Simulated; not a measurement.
**The vacancy V_Rb in Rb2SiF6 (Fm-3m) at charge −1**

One charge state (−1) of a vacancy in Rb2SiF6 (Fm-3m), run in a cell of 36 host atoms with 1 Rb taken out.

Calculated with an electronic-structure code; plane-wave PAW DFT, PBEsol; relaxation and single points of a defect supercell at fixed charge in a uniform background.

**1. Set-up**

The cell holds 35 atoms: 7 Rb, 4 Si and 24 F. Its edges and angles: a = 8.419 Å, b = 8.419 Å, c = 8.419 Å, α = 90.0°, β = 90.0°, γ = 90.0°. It derives from Rb2SiF6 (space group Fm-3m). Nearest the centre at fractional (0.750, 0.250, 0.250): F31 at 3.00 Å, F30 at 3.00 Å, F35 at 3.00 Å, F34 at 3.00 Å, F24 at 3.00 Å, F19 at 3.00 Å, F14 at 3.00 Å, F16 at 3.00 Å. The cell carries charge −1.

Known beforehand: the electronic dielectric constant, 1.95, and the static one, 5.55, computed on the host (DFPT, PBEsol).

The cell's shortest repeat is 8.4 Å.

**2. Relaxation, PBEsol**

Each atom starts 0.05 Å or so off its site in a random direction: a symmetric start keeps its symmetry, and would miss off-centre moves and Jahn–Teller distortions. Forces are taken at the zone centre alone. The cell holds 1 electron more than the neutral one, with a uniform background that keeps it neutral on the whole.

File qm1.relax/input.yaml:

```yaml
crystal:
  lattice:
    - [8.41925555, 0.0, 0.0]
    - [0.0, 8.41925555, 0.0]
    - [0.0, 0.0, 8.41925555]
  atoms:
    - { symbol: Rb, position: [0.25, 0.25, 0.75] }
    - { symbol: Rb, position: [0.25, 0.75, 0.25] }
    - { symbol: Rb, position: [0.75, 0.75, 0.75] }
    - { symbol: Rb, position: [0.25, 0.25, 0.25] }
    - { symbol: Rb, position: [0.25, 0.75, 0.75] }
    - { symbol: Rb, position: [0.75, 0.25, 0.75] }
    - { symbol: Rb, position: [0.75, 0.75, 0.25] }
    - { symbol: Si, position: [0.0, 0.0, 0.0] }
    - { symbol: Si, position: [0.0, 0.5, 0.5] }
    - { symbol: Si, position: [0.5, 0.0, 0.5] }
    - { symbol: Si, position: [0.5, 0.5, 0.0] }
    - { symbol: F, position: [0.0, 0.29734427, 0.5] }
    - { symbol: F, position: [0.0, 0.79734427, 0.0] }
    - { symbol: F, position: [0.5, 0.29734427, 0.0] }
    - { symbol: F, position: [0.5, 0.79734427, 0.5] }
    - { symbol: F, position: [0.0, 0.0, 0.20265573] }
    - { symbol: F, position: [0.0, 0.5, 0.70265573] }
    - { symbol: F, position: [0.5, 0.0, 0.70265573] }
    - { symbol: F, position: [0.5, 0.5, 0.20265573] }
    - { symbol: F, position: [0.0, 0.0, 0.79734427] }
    - { symbol: F, position: [0.0, 0.5, 0.29734427] }
    - { symbol: F, position: [0.5, 0.0, 0.29734427] }
    - { symbol: F, position: [0.5, 0.5, 0.79734427] }
    - { symbol: F, position: [0.0, 0.20265573, 0.0] }
    - { symbol: F, position: [0.0, 0.70265573, 0.5] }
    - { symbol: F, position: [0.5, 0.20265573, 0.5] }
    - { symbol: F, position: [0.5, 0.70265573, 0.0] }
    - { symbol: F, position: [0.29734427, 0.0, 0.5] }
    - { symbol: F, position: [0.29734427, 0.5, 0.0] }
    - { symbol: F, position: [0.79734427, 0.0, 0.0] }
    - { symbol: F, position: [0.79734427, 0.5, 0.5] }
    - { symbol: F, position: [0.20265573, 0.0, 0.0] }
    - { symbol: F, position: [0.20265573, 0.5, 0.5] }
    - { symbol: F, position: [0.70265573, 0.0, 0.5] }
    - { symbol: F, position: [0.70265573, 0.5, 0.0] }
  host:
    repeats: [1, 1, 1]
    atoms:
      - { symbol: Rb, position: [0.25, 0.25, 0.75] }
      - { symbol: Rb, position: [0.25, 0.75, 0.25] }
      # ... 34 more atoms of the perfect host
total_charge: -1
basis:
  ecutwfc: 420
  xc_grid: 2
hamiltonian:
  xc: pbesol
  pseudopotentials: { kind: paw, paw: { folder: soft_1 }, xc_functional: pbe }
kpoints:
  mp_grid: { grid: [1, 1, 1] }
scf:
  occupations: { method: fixed }
  max_iter: 60
output:
  forces: true
  charged_corrections:
    epsilon: 1.95
    static_epsilon: 5.55
    defect_position: [0.75, 0.25, 0.25]
relax:
  f_tol: 0.02
  max_steps: 80
  random_displacement: { amplitude: 0.05, seed: 6717 }
checkpoint:
  write: "../qm1.relax.run"
  compress: false
  write_wavefunctions: true
  write_every: 100000
```

The run is started by

```
> dft run input.yaml --threads 4 --pin off --max-ram 15073MiB --backend cpu --events-out ev --progress --plain --runs-dir out
```

Numbers of over 12 decimals in the logs are rounded to 6 here.

What it wrote:

```text
[... repeated set-up lines and file paths are left out, and long positions are rounded to six places ...]
Engine: dft, aarch64-unknown-linux-gnu
Pseudopotentials: kind: paw
Pseudopotential: Rb, paw, valence charge 9, recommended cutoff 420 eV (normal), soft_1/Rb.paw
Pseudopotential: Si, paw, valence charge 4, recommended cutoff 420 eV (normal), soft_1/Si.paw
Pseudopotential: F, paw, valence charge 7, recommended cutoff 420 eV (normal), soft_1/F.paw
Functional definition: PBEsol
  exchange = pbesol_x
  correlation = pbesol_c
Crystal: 35 atoms, lattice volume = 596.789 Å³
Basis set: ecut = 420 eV, 11633 PW (Γ), exchange–correlation on 120×120×120 points (8 copies of the dense FFT grid, shifted against one another)
Bands: 159, of which v1, the nominal top of the filled ones, is band 124 counted from 1 (123 counted from 0)
Symmetry: 1 space group operations
k-points: 1
Non-local potential: Rb, projectors of the file, l = 0: 3, l = 1: 2, l = 2: 2
Non-local potential: Si, projectors of the file, l = 0: 2, l = 1: 2, l = 2: 1
Non-local potential: F, projectors of the file, l = 0: 2, l = 1: 2, l = 2: 1
PAW form: soft (Blöchl's): semilocal exchange-correlation on the pseudo side does not see the compensation charge
PAW frozen core: Rb, regenerated for the run's functional, and the local potential with it (the file was generated under x = pbe(κ = 0.804, μ = 0.219515), c = pbe(β = 0.066725))
PAW frozen core: Si, regenerated for the run's functional, and the local potential with it (the file was generated under x = pbe(κ = 0.804, μ = 0.219515), c = pbe(β = 0.066725))
PAW frozen core: F, regenerated for the run's functional, and the local potential with it (the file was generated under x = pbe(κ = 0.804, μ = 0.219515), c = pbe(β = 0.066725))
PAW one-centre angular grid: Rb, 110 points (default); XC on 64 Gauss nodes
PAW one-centre angular grid: Si, 110 points (default); XC on 64 Gauss nodes
PAW one-centre angular grid: F, 110 points (default); XC on 64 Gauss nodes
Initial density: superposition of atomic densities (chi_scale 0.1, normalization cell, long waves kept (reshape's long-wave potential 0.38 eV rms))
Initial wavefunctions: pseudopotential atomic-orbital guess
Functional: x = pbesol(κ = 0.804, μ = 0.123457), c = pbesol(β = 0.046)
SCF iter   1: F=—  HF=-44275.433579 eV  |F-HF|=—  |Δ(HF+E_count)|=         —  Δρ=8.29e-2  dr2=5.10e1  ethr=3.10e-3  ⟨swp⟩=7.0  Hψ=541  notcnv=0  defer=32
preconditioner: auto → Resta (q_TF=auto, 2.357 Å⁻¹)  ε∞=3.1  [insulator: Δε(μ)=4.166 eV  Ē_g=16.075 eV  n_scr=122 (ndim 8)  ℏωp=23.3 eV  f_vac=0.121  ε∞_Penn≈3.1]
SCF iter   2: F=—  HF=-44259.621883 eV  |F-HF|=—  |Δ(HF+E_count)|=    1.58e1  Δρ=3.06e-2  dr2=9.69e0  ethr=3.10e-3  ⟨swp⟩=4.0  Hψ=314  notcnv=0  defer=32
SCF iter   3: F=—  HF=-44256.229760 eV  |F-HF|=—  |Δ(HF+E_count)|=    3.39e0  Δρ=1.39e-2  dr2=2.03e0  ethr=3.10e-3  ⟨swp⟩=3.0  Hψ=275  notcnv=0  defer=28
SCF iter   4: F=—  HF=-44255.488062 eV  |F-HF|=—  |Δ(HF+E_count)|=   7.42e-1  Δρ=5.40e-3  dr2=2.16e-1  ethr=8.20e-4  ⟨swp⟩=4.0  Hψ=266  notcnv=0  defer=33
SCF iter   5: F=—  HF=-44255.484276 eV  |F-HF|=—  |Δ(HF+E_count)|=   3.79e-3  Δρ=3.27e-3  dr2=4.06e-2  ethr=8.71e-5  ⟨swp⟩=3.0  Hψ=296  notcnv=0  defer=33
SCF iter   6: F=—  HF=-44255.479985 eV  |F-HF|=—  |Δ(HF+E_count)|=   4.29e-3  Δρ=8.82e-4  dr2=4.94e-3  ethr=1.64e-5  ⟨swp⟩=3.0  Hψ=253  notcnv=0  defer=33
SCF iter   7: F=—  HF=-44255.483335 eV  |F-HF|=—  |Δ(HF+E_count)|=   3.35e-3  Δρ=2.51e-4  dr2=5.75e-4  ethr=1.99e-6  ⟨swp⟩=3.0  Hψ=259  notcnv=0  defer=33
SCF iter   8: F=—  HF=-44255.484235 eV  |F-HF|=—  |Δ(HF+E_count)|=   9.01e-4  Δρ=2.09e-4  dr2=1.66e-4  ethr=2.32e-7  ⟨swp⟩=2.0  Hψ=252  notcnv=0  defer=33
SCF iter   9: F=—  HF=-44255.484252 eV  |F-HF|=—  |Δ(HF+E_count)|=   1.67e-5  Δρ=5.47e-5  dr2=1.50e-5  ethr=6.70e-8  ⟨swp⟩=2.0  Hψ=251  notcnv=0  defer=33
SCF iter  10: F=-44255.484267 eV  HF=-44255.484267 eV  |F-HF|=5.06e-8  |Δ(HF+E_count)|=   1.51e-5  Δρ=1.34e-5  dr2=9.19e-7  ethr=4.03e-9  ⟨swp⟩=4.0  Hψ=483  notcnv=0
SCF 1 converged in 10 iterations: F = -44255.484267 eV  dr2 = 9.19e-7
  greatest PAW one-centre occupation: 0.973 electrons in one spin orbital (limit 2), on the Rb atom at site 0 (counted from 0), in its partial waves of l = 0
relax step   1: F+E_penalty+E_count = -44255.48426726 eV  Δ(F+E_penalty+E_count) = +0.000e0 eV  max|allowed force component| = 3.882e0 eV/Å  Δτ_max = 0.0000 Å  (10 SCF iters, dr2 threshold 1.00e-5 eV, accepted)
[... the SCF cycles and remarks between the steps are left out from here to the last step ...]
relax step   2: F+E_penalty+E_count = -44256.06383194 eV  Δ(F+E_penalty+E_count) = -5.796e-1 eV  max|allowed force component| = 2.489e0 eV/Å  Δτ_max = 0.1909 Å  (6 SCF iters, dr2 threshold 1.00e-4 eV, accepted)
relax step   3: F+E_penalty+E_count = -44256.45724842 eV  Δ(F+E_penalty+E_count) = -3.934e-1 eV  max|allowed force component| = 1.611e-1 eV/Å  Δτ_max = 0.1194 Å  (6 SCF iters, dr2 threshold 1.00e-4 eV, accepted)
relax step   4: F+E_penalty+E_count = -44256.46352674 eV  Δ(F+E_penalty+E_count) = -6.278e-3 eV  max|allowed force component| = 2.752e-3 eV/Å  Δτ_max = 0.0312 Å  (5 SCF iters, dr2 threshold 1.62e-6 eV, accepted)
iter 1 solved again at ethr=6.21e-10 eV; its pass at ethr=3.10e-3 eV (dr2=1.54e-6 eV) is discarded
SCF iter   1: F=—  HF=-44256.462763 eV  |F-HF|=—  |Δ(HF+E_count)|=         —  Δρ=1.79e-5  dr2=1.52e-6  ethr=6.21e-10  ⟨swp⟩=2.0  Hψ=380  notcnv=0  defer=26
SCF iter   2: F=—  HF=-44256.463527 eV  |F-HF|=—  |Δ(HF+E_count)|=   7.64e-4  Δρ=9.52e-6  dr2=6.46e-7  ethr=6.12e-10  ⟨swp⟩=3.0  Hψ=267  notcnv=0  defer=26
SCF iter   3: F=—  HF=-44256.463527 eV  |F-HF|=—  |Δ(HF+E_count)|=   1.65e-7  Δρ=6.76e-6  dr2=2.24e-7  ethr=2.60e-10  ⟨swp⟩=2.0  Hψ=198  notcnv=0  defer=26
SCF iter   4: F=-44256.463527 eV  HF=-44256.463527 eV  |F-HF|=2.42e-9  |Δ(HF+E_count)|=   2.13e-9  Δρ=2.03e-6  dr2=9.93e-9  ethr=4.03e-11  ⟨swp⟩=4.0  Hψ=504  notcnv=0
SCF 5 converged in 4 iterations: F = -44256.463527 eV  dr2 = 9.93e-9
relax step   5: F+E_penalty+E_count = -44256.46352699 eV  Δ(F+E_penalty+E_count) = -2.569e-7 eV  max|allowed force component| = 2.894e-3 eV/Å  Δτ_max = 0.0000 Å  (4 SCF iters, accepted)
NSCF: frozen V_eff on 1 k-points
the band table was solved once a step of the walk had ended and its energy, with any forces and stress, was formed, with the checks that follow a solve (830 applications of the Hamiltonian). They found nothing against the state; [...]
SCF converged after 4 iterations
Free energy (F): -44256.463527 eV
Harris-Foulkes:  -44256.463527 eV  (|F-HF|=2.42e-9)
Internal energy: -44256.463527 eV  (E = F + TS)
E sigma→0 (E₀):  -44256.463527 eV
Fermi energy:    0.188491 eV
--- Per-component energies (eV) ---
  E_band       = -1783.677295
  E_kinetic    = 6232.595557
  E_local      = -22540.396930  (includes V_loc(G=0)·N_el)
  E_nonlocal   = 3502.657236
  E_hartree    = 8269.420839
  E_xc         = -2926.761870
  E_vxc        = -3471.728723  (∫ρ·V_xc dr)
  E_paw        = -24764.699095  (= ΣΔE_a)
  E_vpaw       = -2045.659809  (= ΣTr[D̂ρ^β])
  E_aug_tail   = 0.016684  (compensation charges beyond the density's cutoff)
  E_ewald      = -12031.306514
  E_core_change = 2.010566  (= ΣΔE_core)
  E_smearing   = -0.000000  (= −TS)
  E_closure    = 0.000000  (closes the sum)
  E_deformation_potential = -10.974119  (in the stress; not in F)
  Σ components = -44256.463527   (vs F -44256.463527, Δ=0.00e0)
--- Forces (eV/Å), atoms counted from 1 ---
  atom   1  Rb     0.00000067    -0.00002908    -0.00101951
  atom   2  Rb    -0.00031043     0.00060191    -0.00030928
  atom   3  Rb     0.00075296    -0.00000827    -0.00053520
  atom   4  Rb     0.00021886     0.00004960    -0.00059352
  atom   5  Rb    -0.00014938    -0.00040903    -0.00007251
  atom   6  Rb    -0.00129491    -0.00024629    -0.00089388
  atom   7  Rb    -0.00036592     0.00049117     0.00001285
  atom   8  Si     0.00255380    -0.00142483    -0.00239095
  atom   9  Si     0.00207985     0.00143932     0.00103167
  atom  10  Si    -0.00198312    -0.00075671     0.00232955
  atom  11  Si    -0.00227308     0.00208321    -0.00142665
  atom  12  F      0.00119907     0.00019904    -0.00111845
  atom  13  F      0.00064121    -0.00107406    -0.00076322
  atom  14  F     -0.00054233     0.00198023     0.00066583
  atom  15  F      0.00057802    -0.00203661    -0.00025242
  atom  16  F      0.00038234    -0.00015033    -0.00161088
  atom  17  F      0.00239125    -0.00031556     0.00089708
  atom  18  F      0.00138744    -0.00145106     0.00136042
  atom  19  F      0.00031769     0.00042370    -0.00115658
  atom  20  F     -0.00070074     0.00039993    -0.00071565
  atom  21  F      0.00010562     0.00043764     0.00089060
  atom  22  F     -0.00096475    -0.00015417     0.00109433
  atom  23  F     -0.00289396     0.00110104    -0.00001473
  atom  24  F     -0.00011644    -0.00065539    -0.00017805
  atom  25  F      0.00135841     0.00155225     0.00030002
  atom  26  F      0.00036243    -0.00181078     0.00148547
  atom  27  F     -0.00148645     0.00071776     0.00167815
  atom  28  F     -0.00107329    -0.00122391     0.00147870
  atom  29  F     -0.00204741    -0.00015611     0.00256938
  atom  30  F      0.00047306     0.00030552     0.00063934
  atom  31  F      0.00111473     0.00012498     0.00080897
  atom  32  F      0.00106927     0.00074290    -0.00096050
  atom  33  F      0.00213807    -0.00109867    -0.00188612
  atom  34  F     -0.00051151    -0.00060319    -0.00077127
  atom  35  F     -0.00240268     0.00094013    -0.00059853
  max |Σ_I F_I| component: 2.55e-5 eV/Å
--- Charged-cell corrections in eV (Makov–Payne, q = -1.000 e, ε = 5.550) ---
  F (periodic)     = -44256.463527  (uncorrected; the corrections below are reported, never added to it)
  E_corr1          = +0.437180  (monopole, q²α_M/2εL)
  F Makov-Payne    = -44256.026347  (F + E_corr1; no measured alignment; for a localised charge, not one spread in a band: unchecked)
  no potential alignment in this run, which stands beside a crystal: run the host's input off dft write-host-input, and read the two finished runs by dft place-levels (neither reads a slab, a wire or a sheet, whose cell leaves a vacuum)
--- Band table (eV) ---
  k-point 0: bands = ["-22.2911", "-22.1951", "-22.1938", "-22.1498", [... 151 left out ...] "12.9047", "12.9048", "12.9050", "13.0908"]
--- Relaxed structure (5 steps of the walk, 5 accepted, 0 SCFs on fresh bases) ---
  F+E_penalty+E_count = -44256.46352699 eV   max|allowed force component| = 2.894e-3 eV/Å
  atoms:
    - { symbol: Rb, position: [0.249849, 0.250428, 0.750232] }
    - { symbol: Rb, position: [0.249909, 0.750293, 0.250176] }
    - { symbol: Rb, position: [0.749721, 0.750472, 0.750199] }
    - { symbol: Rb, position: [0.249739, 0.250413, 0.250230] }
    - { symbol: Rb, position: [0.249888, 0.750467, 0.750150] }
    - { symbol: Rb, position: [0.749972, 0.250374, 0.750263] }
    - { symbol: Rb, position: [0.749853, 0.750327, 0.250197] }
    - { symbol: Si, position: [0.004172, -0.004011, -0.003957] }
    - { symbol: Si, position: [0.003903, 0.504782, 0.504608] }
    - { symbol: Si, position: [0.495457, -0.003678, 0.504294] }
    - { symbol: Si, position: [0.495823, 0.504533, -0.004297] }
    - { symbol: F, position: [0.007401, 0.303861, 0.508279] }
    - { symbol: F, position: [0.005627, 0.791910, -0.005460] }
    - { symbol: F, position: [0.492210, 0.303614, -0.007591] }
    - { symbol: F, position: [0.493840, 0.792231, 0.506161] }
    - { symbol: F, position: [0.007340, -0.007367, 0.196964] }
    - { symbol: F, position: [0.005009, 0.506580, 0.708687] }
    - { symbol: F, position: [0.493444, -0.004983, 0.708387] }
    - { symbol: F, position: [0.491803, 0.508122, 0.196629] }
    - { symbol: F, position: [0.006035, -0.005648, 0.791953] }
    - { symbol: F, position: [0.007839, 0.507970, 0.303675] }
    - { symbol: F, position: [0.492443, -0.007425, 0.303378] }
    - { symbol: F, position: [0.494800, 0.505972, 0.791612] }
    - { symbol: F, position: [0.007741, 0.196917, -0.007469] }
    - { symbol: F, position: [0.005426, 0.708861, 0.505941] }
    - { symbol: F, position: [0.492013, 0.197239, 0.507446] }
    - { symbol: F, position: [0.494392, 0.708632, -0.006031] }
    - { symbol: F, position: [0.291361, -0.005242, 0.505459] }
    - { symbol: F, position: [0.291738, 0.506286, -0.006442] }
    - { symbol: F, position: [0.803255, -0.007322, -0.007691] }
    - { symbol: F, position: [0.802989, 0.508166, 0.507549] }
    - { symbol: F, position: [0.208260, -0.005714, -0.005266] }
    - { symbol: F, position: [0.207988, 0.506431, 0.506659] }
    - { symbol: F, position: [0.696370, -0.007143, 0.508182] }
    - { symbol: F, position: [0.696739, 0.507827, -0.007165] }
```

Run time: 8.4 s. Hardware: 4 threads of Arm Neoverse V2, shared host; peak memory 0.63 GiB.

Relaxation path:

| step | energy less that of the first step (eV) | largest force component (eV/Å) |
| --- | --- | --- |
| 1 | 0.0000 | 3.8816 |
| 2 | -0.5796 | 2.4888 |
| 3 | -0.9730 | 0.1611 |
| 4 | -0.9793 | 0.0028 |
| 5 | -0.9793 | 0.0029 |

The atoms that moved most (Å, from the sites as typed, ahead of the random displacement, the mean shift of all atoms taken out):

| atom | dx | dy | dz | length |
| --- | --- | --- | --- | --- |
| F19 | -0.068 | 0.065 | -0.052 | 0.107 |
| F12 | 0.064 | 0.051 | 0.068 | 0.107 |
| F21 | 0.067 | 0.064 | 0.052 | 0.106 |
| F34 | -0.052 | -0.064 | 0.067 | 0.106 |
| F24 | 0.067 | -0.052 | -0.064 | 0.106 |
| F30 | 0.051 | -0.065 | -0.066 | 0.106 |
| F14 | -0.064 | 0.049 | -0.065 | 0.104 |
| F16 | 0.063 | -0.065 | -0.049 | 0.103 |

The relaxed structure:

```xyz
35
Lattice="8.4193 0.0000 0.0000 0.0000 8.4193 0.0000 0.0000 0.0000 8.4193" Properties=species:S:1:pos:R:3 pbc="T T T"
Rb    2.1035    2.1084    6.3164
Rb    2.1041    6.3169    2.1063
Rb    6.3121    6.3184    6.3161
Rb    2.1026    2.1083    2.1068
Rb    2.1039    6.3184    6.3157
Rb    6.3142    2.1080    6.3167
Rb    6.3132    6.3172    2.1065
Si    0.0351   -0.0338   -0.0333
Si    0.0329    4.2499    4.2484
Si    4.1714   -0.0310    4.2458
Si    4.1745    4.2478   -0.0362
F     0.0623    2.5583    4.2793
F     0.0474    6.6673   -0.0460
F     4.1440    2.5562   -0.0639
F     4.1578    6.6700    4.2615
F     0.0618   -0.0620    1.6583
F     0.0422    4.2650    5.9666
F     4.1544   -0.0420    5.9641
F     4.1406    4.2780    1.6555
F     0.0508   -0.0476    6.6677
F     0.0660    4.2767    2.5567
F     4.1460   -0.0625    2.5542
F     4.1658    4.2599    6.6648
F     0.0652    1.6579   -0.0629
F     0.0457    5.9681    4.2597
F     4.1424    1.6606    4.2723
F     4.1624    5.9661   -0.0508
F     2.4530   -0.0441    4.2556
F     2.4562    4.2626   -0.0542
F     6.7628   -0.0616   -0.0648
F     6.7606    4.2784    4.2732
F     1.7534   -0.0481   -0.0443
F     1.7511    4.2638    4.2657
F     5.8629   -0.0601    4.2785
F     5.8660    4.2755   -0.0603
```

The largest force component ends at 0.0029 eV/Å, within the tolerance of 0.02 eV/Å. The energy fell by 0.98 eV, counted from the randomly displaced start.

The atoms nearest to the centre after the run:

| atom | distance (Å) |
| --- | --- |
| F16 | 3.097 |
| F35 | 3.099 |
| F22 | 3.099 |
| F30 | 3.099 |
| F24 | 3.100 |
| F26 | 3.101 |
| F34 | 3.101 |
| F14 | 3.101 |
| F31 | 3.102 |
| F12 | 3.103 |
| F21 | 3.104 |
| F19 | 3.106 |

(Part 1 of 2 ends here.)

[Logs are printed without paths, hosts, clocks, repeated set-up lines and the standing remarks that a program may print on its own settings, such as how far it seeks lower states.]

[Hosts, paths, dates, database ids (printed as entryN), source tags and the programs' standing remarks are cut or masked in the printed files.]

[A defect's name tells the site on which it was built; relaxed atoms can leave that site.]

[For some hosts the program warned that the k-mesh of the response run may be too coarse for force constants and the static dielectric constant; such warnings are not shown here.]
